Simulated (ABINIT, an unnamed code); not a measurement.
# Lattice dynamics of SnAs (Fm-3m) in two programs, part 4 of 4

How does SnAs (Fm-3m) vibrate, and is this structure a minimum?

ABINIT 10.8.3; DFT PBE, scalar-relativistic, plane waves, PseudoDojo norm-conserving pseudopotentials.

So far, highest frequency (cm⁻¹): step 7 (dispersion) 141.

The database entry behind the starting cell differs from later determinations by our own check (an axis about 0.7 % short against later determinations), so it need not match the best structure at ambient conditions.

### 9. The same in the unnamed code

The same cell goes through another code at the same cutoff. The files are of one family, but the unnamed code's library holds files of its own making for some heavy elements, so those for Sn may differ.

This step: DFT PBE, scalar-relativistic, plane waves, norm-conserving pseudopotentials of its library (PseudoDojo's, some remade) (unnamed code).

input.yaml

```yaml
crystal:
  lattice:
    - [0.0, 2.9061803708, 2.9061803708]
    - [2.9061803708, 0.0, 2.9061803708]
    - [2.9061803708, 2.9061803708, 0.0]
  atoms:
    - { symbol: Sn, position: [0.0, 0.0, 0.0] }
    - { symbol: As, position: [0.5, 0.5, 0.5] }
kpoints:
  mp_grid: { grid: [8, 8, 8] }
hamiltonian:
  xc: pbe
  pseudopotentials: { kind: nc, accuracy: standard }
scf:
  occupations: { method: gaussian, width: 0.27211 }
output:
  eigenvalues: true
basis:
  ecutwfc: 1034.033
phonons:
  method: dfpt
  qmesh: [2, 2, 2]
  temperatures: { t_max: 1000, t_step: 50 }
  qpath:
    path:
      - [[0.0, 0.0, 0.0], [0.5, 0.0, 0.5], [0.625, 0.25, 0.625]]
      - [[0.375, 0.375, 0.75], [0.0, 0.0, 0.0], [0.5, 0.5, 0.5], [0.5, 0.25, 0.75], [0.5, 0.0, 0.5]]
    npoints: 10
  electrical_resistivity: { temperatures: [77, 300], mesh: [24, 24, 24] }
```

On the command line:

```console
$ dft run input.yaml --threads 16 --pin off --max-ram 32768MiB --backend cpu --events-out ev --progress --plain --runs-dir out
```

Numbers of over 12 decimals in the logs are rounded to 6 here.

The log of the run:

```text
Warning: basis.ecutwfc = 1034.033 eV is below the records' recommended 1142.878222 eV, and the density's cutoff is lower with it unless basis.ecutrho_ratio is high enough to keep the records' density cutoff: compare with a run at a higher cutoff
Engine: dft, aarch64-unknown-linux-gnu
Pseudopotentials: kind: nc
Pseudopotential: Sn, nc, valence charge 14, recommended cutoff 979.609905 eV (normal), Sn.nc.paw (PseudoDojo's, or run here from an input of PseudoDojo's; its table is named by hamiltonian.pseudopotentials.accuracy)
Pseudopotential: As, nc, valence charge 15, recommended cutoff 1142.878222 eV (normal), As.nc.paw (PseudoDojo's, or run here from an input of PseudoDojo's; its table is named by hamiltonian.pseudopotentials.accuracy)
Functional definition: PBE
  parameter kappa = 0.804
  parameter beta = 0.066725
  exchange = pbe_x(kappa = kappa, mu = beta*pi^2/3)
  correlation = pbe_c(beta = beta)
Crystal: 2 atoms, lattice volume = 49.091 Å³
Basis set: ecut = 1034.033 eV, 3719 PW (Γ), exchange–correlation on 90×90×90 points (8 copies of the dense FFT grid, shifted against one another)
Bands: 19, of which v1, the nominal top of the filled ones, is band 15 counted from 1 (14 counted from 0)
Symmetry: 48 space group operations
k-points: 29 of 512
Non-local potential: Sn, projectors of the file, l = 0: 2, l = 1: 2, l = 2: 2, l = 3: 2
Non-local potential: As, projectors of the file, l = 0: 2, l = 1: 2, l = 2: 2
Initial density: superposition of atomic densities (chi_scale 0.1, normalization cell, long waves kept (reshape's long-wave potential 0.00 eV rms))
Initial wavefunctions: pseudopotential atomic-orbital guess
Functional: x = pbe(κ = 0.804, μ = 0.219515), c = pbe(β = 0.066725)
SCF iter   1: F=—  HF=-5031.609698 eV  |F-HF|=—  |Δ(HF+E_count)|=         —  Δρ=1.96e-2  dr2=1.38e-1  ethr=3.10e-3  ⟨swp⟩=5.1  Hψ=2421  notcnv=0
preconditioner: auto → Kerker (q_TF=auto, 2.499 Å⁻¹)  [metal: Δε(μ)=0.017 eV  Ē_g=18.093 eV  σ=0.272 eV  W_gap=0.04  n_scr=14 (ndim 8)  ℏωp=23.1 eV  f_vac=0.000  D(μ)=0.99/eV (n_scr^D=8)]
SCF iter   2: F=—  HF=-5031.594424 eV  |F-HF|=—  |Δ(HF+E_count)|=   1.53e-2  Δρ=1.18e-2  dr2=5.72e-2  ethr=4.78e-4  ⟨swp⟩=1.0  Hψ=783  notcnv=0
SCF iter   3: F=—  HF=-5031.592325 eV  |F-HF|=—  |Δ(HF+E_count)|=   2.10e-3  Δρ=2.37e-3  dr2=1.79e-3  ethr=1.97e-4  ⟨swp⟩=2.0  Hψ=695  notcnv=0
SCF iter   4: F=—  HF=-5031.593030 eV  |F-HF|=—  |Δ(HF+E_count)|=   7.04e-4  Δρ=7.91e-4  dr2=1.71e-4  ethr=6.19e-6  ⟨swp⟩=2.0  Hψ=972  notcnv=0
SCF iter   5: F=—  HF=-5031.593070 eV  |F-HF|=—  |Δ(HF+E_count)|=   4.00e-5  Δρ=2.19e-4  dr2=2.71e-5  ethr=5.88e-7  ⟨swp⟩=2.1  Hψ=951  notcnv=0
SCF iter   6: F=—  HF=-5031.593084 eV  |F-HF|=—  |Δ(HF+E_count)|=   1.38e-5  Δρ=4.16e-5  dr2=1.21e-6  ethr=9.35e-8  ⟨swp⟩=2.0  Hψ=686  notcnv=0
SCF iter   7: F=—  HF=-5031.593151 eV  |F-HF|=—  |Δ(HF+E_count)|=   6.70e-5  Δρ=7.56e-6  dr2=1.70e-8  ethr=4.17e-9  ⟨swp⟩=2.0  Hψ=685  notcnv=0
SCF iter   8: F=—  HF=-5031.593151 eV  |F-HF|=—  |Δ(HF+E_count)|=   3.00e-9  Δρ=1.10e-6  dr2=4.11e-10  ethr=5.85e-11  ⟨swp⟩=2.0  Hψ=976  notcnv=0
SCF iter   9: F=—  HF=-5031.593151 eV  |F-HF|=—  |Δ(HF+E_count)|=  4.18e-10  Δρ=2.68e-7  dr2=1.82e-11  ethr=1.42e-12  ⟨swp⟩=2.0  Hψ=974  notcnv=0
SCF iter  10: F=-5031.593151 eV  HF=-5031.593151 eV  |F-HF|=9.09e-13  |Δ(HF+E_count)|=  1.09e-11  Δρ=4.85e-8  dr2=4.00e-13  ethr=1.00e-12  ⟨swp⟩=6.8  Hψ=2613  notcnv=0
SCF 1 converged in 10 iterations: F = -5031.593151 eV  dr2 = 4.00e-13
phonons: the bands overlap, so this run is a metal and interpolates without the dipole-dipole term. If the crystal is really an insulator or semiconductor, its LO-TO splitting is missing
NSCF: frozen V_eff on 29 k-points
NSCF: frozen V_eff on 59 k-points
DFPT response loops at q = (0, 0, 0) (fractional): preconditioner auto → Kerker (q_TF=auto, 2.499 Å⁻¹) (partly filled bands, converged f_vac=0.000); β = 1.00, the filter's whole step (`scf.mixing.beta` (0.50) is not read by the response loops under this deck's `scf.mixing.preconditioner`; to damp them name `kerker` or `kerker_dos`, under which they read `scf.mixing.beta`, and type it under 1.00, their step now; both keys bind the ground state too); Broyden in place of MSR1
NSCF: frozen V_eff on 300 k-points
DFPT response loops at q = (0, 0, -0.5) (fractional): mixed as the last ones told, above
NSCF: frozen V_eff on 190 k-points
DFPT response loops at q = (0, -0.5, -0.5) (fractional): mixed as the last ones told, above
SCF iter   1: F=—  HF=-5031.609698 eV  |F-HF|=—  |Δ(HF+E_count)|=         —  Δρ=1.96e-2  dr2=1.38e-1  ethr=3.10e-3  ⟨swp⟩=5.1  Hψ=2421  notcnv=0
SCF iter   2: F=—  HF=-5031.594424 eV  |F-HF|=—  |Δ(HF+E_count)|=   1.53e-2  Δρ=1.18e-2  dr2=5.72e-2  ethr=4.78e-4  ⟨swp⟩=1.0  Hψ=783  notcnv=0
SCF iter   3: F=—  HF=-5031.592325 eV  |F-HF|=—  |Δ(HF+E_count)|=   2.10e-3  Δρ=2.37e-3  dr2=1.79e-3  ethr=1.97e-4  ⟨swp⟩=2.0  Hψ=695  notcnv=0
SCF iter   4: F=—  HF=-5031.593030 eV  |F-HF|=—  |Δ(HF+E_count)|=   7.04e-4  Δρ=7.91e-4  dr2=1.71e-4  ethr=6.19e-6  ⟨swp⟩=2.0  Hψ=972  notcnv=0
SCF iter   5: F=—  HF=-5031.593070 eV  |F-HF|=—  |Δ(HF+E_count)|=   4.00e-5  Δρ=2.19e-4  dr2=2.71e-5  ethr=5.88e-7  ⟨swp⟩=2.1  Hψ=951  notcnv=0
SCF iter   6: F=—  HF=-5031.593084 eV  |F-HF|=—  |Δ(HF+E_count)|=   1.38e-5  Δρ=4.16e-5  dr2=1.21e-6  ethr=9.35e-8  ⟨swp⟩=2.0  Hψ=686  notcnv=0
SCF iter   7: F=—  HF=-5031.593151 eV  |F-HF|=—  |Δ(HF+E_count)|=   6.70e-5  Δρ=7.56e-6  dr2=1.70e-8  ethr=4.17e-9  ⟨swp⟩=2.0  Hψ=685  notcnv=0
SCF iter   8: F=—  HF=-5031.593151 eV  |F-HF|=—  |Δ(HF+E_count)|=   3.00e-9  Δρ=1.10e-6  dr2=4.11e-10  ethr=5.85e-11  ⟨swp⟩=2.0  Hψ=976  notcnv=0
SCF iter   9: F=—  HF=-5031.593151 eV  |F-HF|=—  |Δ(HF+E_count)|=  4.18e-10  Δρ=2.68e-7  dr2=1.82e-11  ethr=1.42e-12  ⟨swp⟩=2.0  Hψ=974  notcnv=0
SCF iter  10: F=-5031.593151 eV  HF=-5031.593151 eV  |F-HF|=0.00e0  |Δ(HF+E_count)|=  1.09e-11  Δρ=4.81e-8  dr2=3.94e-13  ethr=1.00e-12  ⟨swp⟩=3.0  Hψ=1355  notcnv=0
SCF 2 converged in 10 iterations: F = -5031.593151 eV  dr2 = 3.94e-13
NSCF: frozen V_eff on 29 k-points
NSCF: frozen V_eff on 413 k-points
SCF converged after 10 iterations
Free energy (F): -5031.593151 eV
Harris-Foulkes:  -5031.593151 eV  (|F-HF|=9.09e-13)
Internal energy: -5031.555646 eV  (E = F + TS)
E sigma→0 (E₀):  -5031.574398 eV
Entropy (-TS):   -0.037505 eV (-18.753 meV/atom)
Fermi energy:    10.582848 eV
--- Per-component energies (eV) ---
  E_band       = -308.643635
  E_kinetic    = 3352.661210
  E_local      = -2983.078571  (includes V_loc(G=0)·N_el)
  E_nonlocal   = -2492.367155
  E_hartree    = 1296.343423
  E_xc         = -1247.183406
  E_vxc        = -778.545975  (∫ρ·V_xc dr)
  E_ewald      = -2957.931148
  E_smearing   = -0.037505  (= −TS)
  E_closure    = -0.000000  (closes the sum)
  Σ components = -5031.593151   (vs F -5031.593151, Δ=0.00e0)
--- Band table (eV; the first three rows and the last of 29) ---
  k-point 0: bands = [... 11 lower, 7.6954, 9.6343, 9.6343, 9.6343, 15.9540, 15.9540, 15.9540, 16.7219]
  k-point 1: bands = [... 11 lower, 6.5804, 9.6566, 9.6566, 10.4162, 15.0073, 15.0073, 15.0648, 16.7204]
  k-point 2: bands = [... 11 lower, 4.8241, 9.7537, 9.7537, 11.1719, 13.6060, 13.6060, 13.9308, 17.2240]
  k-point 28: bands = [... 11 lower, 3.7437, 6.1102, 6.1102, 11.4735, 12.7594, 16.6380, 16.6380, 19.1447]
--- Phonons (Γ-DFPT): 2 representative perturbations + reference (Σ response iterations 8) ---
  ASR residual: 4.438e-5 → 0.000e0 eV/Å²; symmetrization residual: 5.975e-7 eV/Å²
  ASR residual per site (eV/Å²): 2.14e-5 4.44e-5
  Γ frequencies (cm⁻¹): 0.00 0.00 0.00 73.62 73.62 73.62
--- Phonons (arbitrary-q DFPT): 3 irreducible q on the 2×2×2 mesh ---
  q = [0.0000, 0.0000, 0.0000] (star 1, of the zone-centre solve; hermiticity 1.31e-6, symmetrization 6.26e-14): -0.00 0.00 0.00 73.62 73.62 73.62
  q = [0.0000, 0.0000, -0.5000] (star 4, 2 solved perturbations on 150 of 512 k-point pairs; hermiticity 7.84e-13, symmetrization 1.69e-12, the responses' own estimated error 3.0e-7 eV/Å²): 98.04 98.04 119.92 119.92 131.00 140.79
  q = [0.0000, -0.5000, -0.5000] (star 3, 4 solved perturbations in 308 linear systems a pass and spin channel, the states on 95 of 512 k-point pairs; hermiticity 3.07e-9, symmetrization 5.03e-12, the responses' own estimated error 3.6e-7 eV/Å²): 39.48 39.48 56.74 95.33 95.33 136.38
  sum rule: each row above includes the acoustic sum rule's correction from the zone centre's row sums; it moved no ω² by more than (0.40 cm⁻¹)²
  mesh force constants: q→R imaginary residual 2.65e-17; ASR residual 4.438e-5 → 0.000e0 eV/Å²; symmetrization residual 1.332e-15 eV/Å²
  interpolated dispersion: 62 rows × 6 modes
  density of states and harmonic sums: on the 18×18×18 q-mesh, interpolated from the force constants of a 2×2×2 supercell (no non-analytic term)
  largest difference from the sums on the solved wave vectors: F 4.88e-2 eV, S 8.10e-5 and C_V 3.23e-5 eV/K
  zero-point energy: 0.036410 eV/cell   skipped modes (ω ≤ 0): 3   left out of the sums: 8.57e-5 of the cell's modes: C_V's classical limit lies that fraction below 3 k_B per atom; for a crystal, a wire or a layer, F and S can be off by more, and a phonons.interpolated_qmesh denser along its periods is the remedy for the sampling
--- Electrical resistivity: potentials and phonons of a 2×2×2 supercell ---
  scattering by harmonic phonons alone, with no dipole-dipole term; scattering by other electrons, impurities, surfaces and spin disorder is left out, and so is spin–orbit coupling
  the resistivity is that of a variational response, whose dependence on the energy is improved iteratively
  at the Fermi level of each mesh (of a tensor a third of its trace):
           mesh   spin    states/(eV spin)  plasma energy (eV)         λ      λ_tr    ħω_log (meV)
       24×24×24                     0.3373              8.4120    0.5591    0.6309          12.569
       12×12×12                     0.3529              8.1605    0.5778    0.6499          12.638
          6×6×6                     0.4300              7.4058    0.7034    0.7722          12.648
  resistivity on the deck's mesh, µΩ·cm:
     T (K)       trace/3  mesh converged            xx            yy            zz    lowest order   relaxation time
     77.00      1.8367e0              no      1.8367e0      1.8367e0      1.8367e0        1.9821e0          1.6819e0
    300.00      1.0402e1              no      1.0402e1      1.0402e1      1.0402e1        1.0533e1          9.3270e0
  mean free path at 77 K (of a tensor a third of its trace): 58.1 nm by what each carries, 53.5 by the Fermi surface alone
  Hall coefficient in a weak field at 77 K (a third of the trace): -2.123e-10 m³/C (as a tensor it moves by 2.8 % between the two finest meshes); by each state's relaxation time: -2.009e-10 m³/C; by a constant relaxation time: -1.964e-10 m³/C
  mean free path at 300 K (of a tensor a third of its trace): 9.67 nm by what each carries, 9.45 by the Fermi surface alone
  Hall coefficient in a weak field at 300 K (a third of the trace): -1.997e-10 m³/C (as a tensor it moves by 2.4 % between the two finest meshes); by each state's relaxation time: -1.958e-10 m³/C; by a constant relaxation time: -1.962e-10 m³/C
  the resistivity times a path that all electrons share, by the Fermi surface of the deck's mesh alone (a third of the trace): 9.834e-16 Ω·m²
  not converged in the mesh (λ; λ_tr; the resistivity at 77 K by 9.41 %; the resistivity at 300 K by 9.65 %): between neighbouring meshes, the two finest first, λ moves by 3.33 % and 21.74 %, λ_tr by 3.01 % and 18.81 % and the resistivity by up to 9.65 % and 45.97 %; an estimate, no bound, puts it up to 6.3e-7 % above the Boltzmann equation's exact value after up to 4 iterations (at most 30 are made, fewer where the estimate is under 1.0e-6 % of each spin channel's own resistivity)
  vibrations of 8 cells: unjudged by the run; compare a larger repeat
  the changes of the potential over all sites missed a rigid shift's by 0.00 % (the site terms' by 0.00 %)
  at the force constants' own smearing the fine mesh and the k-points of their solves give squared frequencies that differ by 13.7 % of the larger at the most, at (0, -0.5, -0.5)
```

Run time: 41 s. Hardware: 16 threads of Arm Neoverse V2, shared host; peak memory 1.7 GiB.

This step gave:

```yaml
sum_rule_residual_before_enforcement: 4.44e-5 eV/Å²
mean_frequency: 97.9 cm⁻¹
debye_temperature_second_moment: 187 K
logarithmic_mean_frequency: 94.9 cm⁻¹
highest_optical_zone_centre_mode_no_lo_to_term: 73.62 cm⁻¹
lowest_optical_zone_centre_mode: 73.62 cm⁻¹
lowest_mode_on_the_q_mesh_acoustic_ones_at_the_zone_centre_apart: 39.48 cm⁻¹
zero_point_energy_per_atom: 18.2 meV
vibrational_entropy_at_300_k: 44.82 J/(mol atoms K)
```

### 10. Side by side: ABINIT PseudoDojo and the unnamed code, library NC

Numbers from this step:

```
root-mean-square difference             : 0.71 cm⁻¹
largest difference                      : 1.07 cm⁻¹
root-mean-square difference on the path : 0.6 cm⁻¹
largest difference on the path          : 1.1 cm⁻¹
```

The 12 of 15 modes that differ most. Frequencies side by side:

| q (reciprocal lattice) | mode | ABINIT PseudoDojo (cm⁻¹) | unnamed code, library NC (cm⁻¹) |
| --- | --- | --- | --- |
| 0 0 0 | 4 | 74.66 | 73.62 |
| 0 0 0 | 5 | 74.66 | 73.62 |
| 0 0 0 | 6 | 74.66 | 73.62 |
| 0.5 0 0 | 1 | 98.45 | 98.04 |
| 0.5 0 0 | 2 | 98.45 | 98.04 |
| 0.5 0 0 | 5 | 131.4 | 131 |
| 0.5 0 0 | 6 | 141.2 | 140.8 |
| 0.5 0.5 0 | 1 | 39.76 | 39.48 |
| 0.5 0.5 0 | 2 | 39.76 | 39.48 |
| 0.5 0.5 0 | 4 | 96.4 | 95.33 |
| 0.5 0.5 0 | 5 | 96.4 | 95.33 |
| 0.5 0.5 0 | 6 | 137.4 | 136.4 |

The interpolated bands of the two lie on top of each other.

At the solved wavevectors the largest difference (acoustic modes at Γ apart) is 0.8 % of the highest mode.

### 11. What came out

| Property | Result |
| --- | --- |
| space group after relaxation | Fm-3m |
| volume per atom | 24.5 Å³ |
| highest optical zone-centre mode (no LO-TO term) | 74.7 cm⁻¹ |
| q mesh | 2×2×2 |
| lowest mode on the q mesh (acoustic ones at the zone centre apart) | 39.8 cm⁻¹ |
| zero-point energy per atom | 18.3 meV |
| heat capacity at 300 K | 24.5 J/(mol atoms K) |
| vibrational entropy at 300 K | 44.7 J/(mol atoms K) |
| imaginary modes on the q mesh | none |
| largest difference from the unnamed code, library NC | 1.07 cm⁻¹ |

**Reading.** SnAs (Fm-3m) is dynamically stable on the 2×2×2 mesh; its spectrum reaches 141 cm⁻¹. At the PBE level the optical modes of SnAs (Fm-3m) at the zone centre lie at 75 cm⁻¹. The base run prints -0.77 GPa, mostly the error of a finite basis; the relaxation, with a smoothed and higher cutoff, had brought the cell to rest. ABINIT PseudoDojo and the unnamed code, library NC differ by 0.7 cm⁻¹ in the root mean square and by 1.1 cm⁻¹ at most, 0.8 % of the highest mode compared (acoustic modes at Γ left out; ABINIT's values are those before the sum rule); the two use different potentials, and the cell was not relaxed for the second set. These are harmonic frequencies at zero temperature: anharmonic shifts and linewidths and thermal expansion are left out. In a metal the frequencies hang on the k mesh and the smearing, most of all near Kohn anomalies. The runs are without spin polarisation, although the cell has an odd electron count or an open d or f shell, so a magnetic state was not tested. The unnamed code warns that the cutoff lies 10 % under the one recommended for these files; agreement at one cutoff is not convergence. The total energies of the two programs lie far apart, so at least one potential file in the unnamed code's library differs from the published one read by the first program. Electron-phonon sums were run after this but are left out, since no second program bore their λ out within 30 %; a λ that a log prints is not taken as a result. The q mesh stands for a supercell only 8.2 Å across, so branches between the solved wavevectors are rough.

[Host names and launcher messages were left out of these logs when they were recorded.]

[Logs are printed without paths, hosts, clocks, repeated set-up lines and the standing remarks that a program may print on its own settings, such as how far it seeks lower states.]

[Hosts, paths, dates, database ids (printed as entryN), source tags and the programs' standing remarks are cut or masked in the printed files.]
